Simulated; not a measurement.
# The vacancy V_K in KBr (Fm-3m) at charge −1, part 2 of 2

Aim: the structure, spin and electronic states of V_K in KBr (Fm-3m) with charge −1. The model is a cell of 54 host atoms with 1 K taken out.

Plane-wave PAW DFT, PBEsol; relaxation and single points of a defect supercell at fixed charge in a uniform background.

So far: The structure; Geometry, PBEsol.

## Step 3: Single point on the relaxed structure

Level of this step: plane-wave PAW DFT, PBEsol; single point of a charged defect supercell on the structure relaxed with PBEsol; PAW set soft_1.

The relaxed structure is kept and the sampling changed to a 2×2×2 shifted mesh. This run also reports how far each state near the gap is spread.

The sampling is now a 2×2×2 shifted mesh.

File qm1.point/input.yaml:

```yaml
crystal:
  checkpoint: "../qm1.relax.run"
  host: checkpoint
total_charge: -1
basis:
  ecutwfc: 420
  xc_grid: 2
hamiltonian:
  xc: pbesol
  pseudopotentials: { kind: paw, paw: { folder: soft_1 }, xc_functional: pbe }
kpoints:
  mp_grid: { grid: [2, 2, 2], shift: [0.5, 0.5, 0.5] }
scf:
  occupations: { method: fermi_dirac, width: 0.01 }
  max_iter: 80
output:
  forces: true
  eigenvalues: true
  charged_corrections:
    epsilon: 2.62
    static_epsilon: 5.31
    defect_position: [0.666667, 0.666667, 0.333333]
  eigenstates: { localisation: true }
  populations: true
  band_densities: [{ bands: [v1, v1] }, { bands: [c1, c1] }]
  write_density: true
  write_potential: true
  volumetric_format: npy
checkpoint:
  read: "../qm1.relax.run"
  write: "../qm1.point.run"
  compress: false
  write_wavefunctions: false
  write_every: 100000
```

The run is started by

```sh
$ dft run input.yaml --threads 8 --pin off --max-ram 15073MiB --backend cpu --events-out ev --progress --plain --runs-dir out
```

Numbers of over 12 decimals in the logs are rounded to 6 here.

Output:

```text
[...]
crystal.checkpoint: the structure is that of <dir>, a `relax` run, at its step 4: its result, under pbesol at a charge of -1 e; 53 atoms read, 0 with a starting moment; crystal.structure_sha256 for this input is
[...]
Crystal: 53 atoms, lattice volume = 1896.768 Å³
Basis set: ecut = 420 eV, 37117 PW (Γ), exchange–correlation on 192×192×192 points (8 copies of the dense FFT grid, shifted against one another)
Bands: 265, of which v1, the nominal top of the filled ones, is band 212 counted from 1 (211 counted from 0)
Symmetry: 1 space group operations
[...]
k-points: 4 of 8 (time reversal used)
[...]
SCF iter   4: F=-113389.986857 eV  HF=-113389.986856 eV  |F-HF|=1.50e-7  |Δ(HF+E_count)|=   5.55e-6  Δρ=1.57e-6  dr2=7.12e-8  ethr=2.36e-11  ⟨swp⟩=26.8  Hψ=9473  notcnv=0
SCF 1 converged in 4 iterations: F = -113389.986857 eV  dr2 = 7.12e-8
[...]
SCF converged after 4 iterations
Free energy (F): -113389.986857 eV
[...]
Internal energy: -113389.986857 eV  (E = F + TS)
E sigma→0 (E₀):  -113389.986857 eV
Fermi energy:    3.309700 eV
[...]
--- Forces (eV/Å), atoms counted from 1 ---
  atom   1  K      0.00015173    -0.00086263     0.00159094
  atom   2  Br     0.00023704    -0.00077845     0.00235825
  [... 12 atoms left out ...]
  atom  15  K     -0.00000802     0.00057056    -0.00252119
  [... 12 atoms left out ...]
  atom  28  Br     0.00106320     0.00166494    -0.00003680
  [... 3 atoms left out ...]
  atom  32  Br     0.00034427    -0.00144316     0.00264182
  [... 1 atom left out ...]
  atom  34  Br     0.00440553     0.00014764    -0.00076648
  atom  35  K      0.00030758     0.00006731     0.00286711
  [... 8 atoms left out ...]
  atom  44  Br    -0.00212272     0.00010772    -0.00232841
  atom  45  K     -0.00145342    -0.00036525    -0.00008597
  atom  46  Br    -0.00050164     0.00270840     0.00296738
  atom  47  K      0.00224207    -0.00173388    -0.00056616
  [... 2 atoms left out ...]
  atom  50  Br    -0.00148091     0.00021539     0.00201841
  [... 3 atoms left out ...]
  max |Σ_I F_I| component: 9.85e-7 eV/Å
--- Charged-cell corrections in eV (Makov–Payne, q = -1.000 e, ε = 2.620 of the electrons, 5.310 with the ions) ---
[...]
E_corr1          = +0.641193  (monopole, q²α_M/2εL)
  F Makov-Payne    = n/a  (the rows are of the electrons' constant alone; dft place-levels tells what screens the charge)
[...]
--- Band table (eV) ---
[...]
[... further k-points left out ...]
--- Löwdin populations: 53 sites ---
  site symbol       q [e]
     0      K      8.2898
     1     Br      7.6671
  [... 12 atoms left out ...]
    14      K      8.2812
  [... 12 atoms left out ...]
    27     Br      7.6786
  [... 3 atoms left out ...]
    31     Br      7.6785
  [... 1 atom left out ...]
    33     Br      7.6785
    34      K      8.2812
  [... 8 atoms left out ...]
    43     Br      7.6786
    44      K      8.2812
    45     Br      7.6786
    46      K      8.2812
  [... 2 atoms left out ...]
    49     Br      7.6785
  [... 3 atoms left out ...]
  spilling = 0.003575 (of n_electrons = 424.000000)
--- Band densities, each state counted as filled ---
  window                                       electrons  max residual (eV)  cut levels
  bands: [v1, v1]                               2.000000             1.8e-9           1
  bands: [c1, c1]                               2.000000             3.6e-4           0
```

Wall time 75 s (8 threads of Arm Neoverse V2, shared host); peak memory 8.1 GiB; 9.8 min of CPU time.

Under PBEsol at a 2×2×2 shifted mesh the largest force component on this structure is 0.00 eV/Å.

From eigenstates.tsv, first k-point; energies on the run's zero. The participation number counts the atoms that a state is spread over, of 53; bands count from 0.

| spin | band | energy (eV) | occupation | participation | largest share on | share |
| --- | --- | --- | --- | --- | --- | --- |
| both | 206 | 0.870 | 2.00 | 12.5 | Br46 | 0.11 |
| both | 207 | 1.001 | 2.00 | 10.2 | Br28 | 0.13 |
| both | 208 | 1.053 | 2.00 | 8.3 | Br28 | 0.21 |
| both | 209 | 1.054 | 2.00 | 8.3 | Br44 | 0.20 |
| both | 210 | 1.083 | 2.00 | 7.0 | Br50 | 0.24 |
| both | 211 | 1.084 | 2.00 | 6.9 | Br34 | 0.23 |
| both | 212 | 5.521 | 0.00 | 52.5 | K3 | 0.02 |
| both | 213 | 6.603 | 0.00 | 51.9 | K5 | 0.03 |
| both | 214 | 6.964 | 0.00 | 49.2 | K3 | 0.03 |
| both | 215 | 6.964 | 0.00 | 49.2 | K41 | 0.03 |
| both | 216 | 6.980 | 0.00 | 48.3 | K5 | 0.03 |

Under PBEsol at the first k-point of a 2×2×2 shifted mesh, the highest filled state is spread over 7 of 53 atoms, and the lowest empty one, 4.44 eV above it, is spread over 52 of 53 atoms.

Löwdin populations of the atoms near the centre, and their excess over far atoms of the same element, which can also hold differences between inequivalent host sites (the log counts sites from 0):

| atom | distance from the centre (Å) | electrons | excess |
| --- | --- | --- | --- |
| Br46 | 3.43 | 7.679 | 0.011 |
| Br34 | 3.43 | 7.679 | 0.011 |
| Br44 | 3.43 | 7.679 | 0.011 |
| Br50 | 3.43 | 7.679 | 0.011 |
| Br28 | 3.43 | 7.679 | 0.011 |
| Br32 | 3.43 | 7.679 | 0.011 |
| K45 | 4.55 | 8.281 | -0.006 |
| K15 | 4.55 | 8.281 | -0.006 |

Smooth density of the highest filled band in the ac plane at fractional y = 0.667, through the centre, with atoms of K within 0.45 Å of it.

Ten even steps from '0' (0.00 × 1e-3 Å⁻³) to '9' (1.11 × 1e-3 Å⁻³), each cell a mean:
```
000000000000000000000000001000000000000
000000000000000000000000000000000000000
000000000000000000000000000000000000000
000000000000000000000000000000000000000
000000000000000000000000000000000000000
000000000000000000000000000000000000000
000000000000000000000000000000000000000
000000000000000000000000000000000000000
000000000000000000000000000000000000000
000000000000000000123432100000000000000
000000000000000011236886321110000000000
000000000000000123234687532333100000000
000000000000000256642234322468641000000
000000000000000247874211111258984200000
000000000000000124664210000014665310000
010000000000000012232210000001233321000
000000000000000001234321000000123432000
000000000000000000146764200000135764200
000000000000000000025897421111125786310
000000000000000000001356532355433455310
000000000000000000000012222468864222110
000000000000000000000000001235764211000
000000000000000000000000000001222100000
000000000000000000000000000000000000000
```
Columns run along a (13.9 Å), rows up along c (13.9 Å). Atoms in or near the plane, at fractional coordinates: K at (0.99, 0.01), K at (0.99, 0.33), K at (0.00, 0.67), K at (0.33, 0.00), K at (0.34, 0.33), K at (0.34, 0.66), K at (0.67, 0.01), K at (0.67, 0.66).

Smooth density of the lowest empty band in the ac plane at fractional y = 0.667, through the centre, with atoms of K within 0.45 Å of it.

Ten steps, logarithmic in the rise over the least value, from '0' (0.18 × 1e-3 Å⁻³) to '9' (3.49 × 1e-3 Å⁻³), each cell a mean:
```
995478888764899547777776479853677777647
433678888877544257777777764325777777775
777788888788777777887777777777777777777
888888888888887777888877788877888877778
888888888888887777788877778877778887777
778878888776677777777776667777777877666
557788887634655677777761465577777776257
984678887727997367777762799746777776379
996477877764798526777765378854777777648
442577777776544235666666533414677777775
777778777777766666666666666556777777777
777788887777777666666655566666777777777
777777887777777666665555555566667777777
777777777765566666655555445555666666556
557777777615653566655544444445566664056
974678887737997356665544444444556665279
984577887764798525665554444444555666447
442577777777544236666555544444555566664
666777877777776667776665555555555666667
777778888777777777777666665555556666677
777777888777777777777766666666666666667
677777777766677777777765445666666666545
546777777615655677777750565356666664056
974678887628998367777762799735777775279
```
Columns run along a (13.9 Å), rows up along c (13.9 Å). Atoms in or near the plane, at fractional coordinates: K at (0.99, 0.01), K at (0.99, 0.33), K at (0.00, 0.67), K at (0.33, 0.00), K at (0.34, 0.33), K at (0.34, 0.66), K at (0.67, 0.01), K at (0.67, 0.66).

Electrostatic potential energy in the ac plane at fractional y = 0.667, through the centre, with atoms of K within 0.45 Å of it. With pseudopotentials it is smooth inside the atoms' cores, unlike the true potential.

Values in eV, 13 rows by 16 columns, each cell a mean:
```
-23  -1   6   6  -1 -24 -13   5   7   4 -14 -20   2   7   6  -8
  5   5   7   7   7   5   4   6   7   7   6   4   5   7   7   6
  6   7   7   6   5   6   7   7   6   5   6   7   7   7   5   5
 -9   5   7   5  -9 -15   3   7   6  -4 -17  -1   6   6   1 -19
-35  -3   6   6  -8 -36 -17   5   6  -1 -32 -26   3   7   4 -20
 -1   2   6   7   6   0  -2   5   7   7   2  -3   4   7   7   5
  7   7   7   7   6   6   7   7   8   8   8   7   7   7   6   6
  2   7   7   5  -4  -4   5   8   8   8   8   8   8   6   2  -7
-30   1   7   5 -13 -38 -13   6   8   8   8   8   8   7   1 -32
-13   0   6   7   4  -9  -8   4   7   8   8   8   8   8   7  -1
  6   6   7   7   7   6   6   6   7   7   8   8   8   8   7   7
  5   7   7   5   2   4   6   7   6   2   1   6   7   7   4   0
-22   3   7   4 -18 -29  -3   6   6  -7 -34 -14   5   6   0 -31
```
Columns run along a (13.9 Å; values clipped at the 3rd and 97th percentile), rows up along c (13.9 Å). Atoms in or near the plane, at fractional coordinates: K at (0.99, 0.01), K at (0.99, 0.33), K at (0.00, 0.67), K at (0.33, 0.00), K at (0.34, 0.33), K at (0.34, 0.66), K at (0.67, 0.01), K at (0.67, 0.66).

From the caveats of place-levels on the PBEsol run of this state at a 2×2×2 shifted mesh, each cut to its opening words:

- charge −1: it parts from the run at its places by a charge that spreads by about 3.6 Å along one vector (2 Å or more is wide), by its potential at epsilon 2.62, taken for [...]
- charge −1: its alignment with the host at atomic sites is doubtful: the cell is too small to show whether the defect's potential has decayed: take a larger one

## Step 4: What came out

- charge: −1
- total moment: none, the run has no spin polarisation
- energy gained in the first finished relaxation of this state as set up: 0.34 eV, from the randomly displaced start
- largest displacement from the ideal sites: 0.16 Å
- atoms nearest to the centre: Br 3.43, Br 3.43, Br 3.43, Br 3.43, Br 3.43, Br 3.43 Å
- highest filled state at the first k-point: spread over 7 of 53 atoms
- lowest empty state at the first k-point: 4.44 eV above it, spread over 52 of 53 atoms

In words: At charge −1 the cell relaxes by 0.34 eV from its start (a figure that depends in part on that start) in its first finished relaxation; after the last one (PBEsol) atoms stand up to 0.16 Å from the ideal sites; at the first k-point the highest filled state is spread over 7 of 53 atoms and the lowest empty one lies 4.44 eV above it. place-levels (PBEsol) holds charge −1 at 0 μB, and puts (0/−1) at 0.32 eV above the valence top, with a gap of 4.34 eV. The energy fell by 0.336 eV from the randomly displaced start; against the sites as typed, Br28 ends farthest off, by 0.16 Å, once the mean shift is taken out. Against a neutral run at the same places, place-levels reads the difference in charge as wide (3.62 Å where it is widest against the cell, wide from 1.96 Å); the carrier so read can be that of either run. What this leaves open: PBEsol makes the gap too small and tends to spread out bound carriers.

[Logs are printed without paths, hosts, clocks, repeated set-up lines and the standing remarks that a program may print on its own settings, such as how far it seeks lower states.]

[Hosts, paths, dates, database ids (printed as entryN), source tags and the programs' standing remarks are cut or masked in the printed files.]

[A defect's name tells the site on which it was built; relaxed atoms can leave that site.]

[For some hosts the program warned that the k-mesh of the response run may be too coarse for force constants and the static dielectric constant; such warnings are not shown here.]
